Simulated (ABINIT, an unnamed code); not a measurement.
An input for ABINIT 10.8.3 (LiBr (Fm-3m)):

```
acell 3*1.0 Angstrom
rprim 
  0.000000000000 2.750650000000 2.750650000000
  2.750650000000 0.000000000000 2.750650000000
  2.750650000000 2.750650000000 0.000000000000
ntypat 2
znucl 3 35
natom 2
typat 1 2
xred 
  0.000000000000 0.000000000000 0.000000000000
  0.500000000000 0.500000000000 0.500000000000
pp_dirpath "pseudos"
pseudos "Li.upf, Br.upf"
ecut 33
ngkpt 4 4 4
nshiftk 1
shiftk 0 0 0
kptopt 1
chksymbreak 0
istwfk *1
occopt 1
irdwfk 1
optdriver 4
nband 313
gwcalctyp 0
ecutsigx 33
symsigma 1
nkptgw 1
kptgw 
  0.0000000000 0.0000000000 0.0000000000
bdgw 
  3 9
ecuteps 10.4
irdscr 1
ppmodel 1
indata_prefix "in"
outdata_prefix "out"
tmpdata_prefix "tmp"
```

```sh
OMP_NUM_THREADS=1 mpirun -n 8 abinit run.abi > log
```

Q: How long will it take on 8 MPI ranks of Arm Neoverse N1, shared host, and how much memory?

It took 42 s; on shared hardware allow 21 s to 83 s. Peak host memory was 2.6 GiB.

[Paths, hosts, dates, memory and timing lines, banners, echoed tables and standing remarks are left out of the program output.]

[Logs are printed without paths, hosts, clocks, repeated set-up lines and the standing remarks that a program may print on its own settings, such as how far it seeks lower states.]

[Runs of the session that timed out or met a known fault of the program may be left out.]

[Hosts, paths, dates, database ids (printed as entryN), source tags and the programs' standing remarks are cut or masked in the printed files.]

[G0W0 gaps are taken among the corrected bands and points alone; a level outside them can change the order at an edge.]

[Where the unnamed code stands beside ABINIT at settings called matched, ABINIT's density can come from a denser mesh and the files from another edition; pairs whose starting gaps differed by over 0.03 eV were left out, so agreement reads better than it is.]
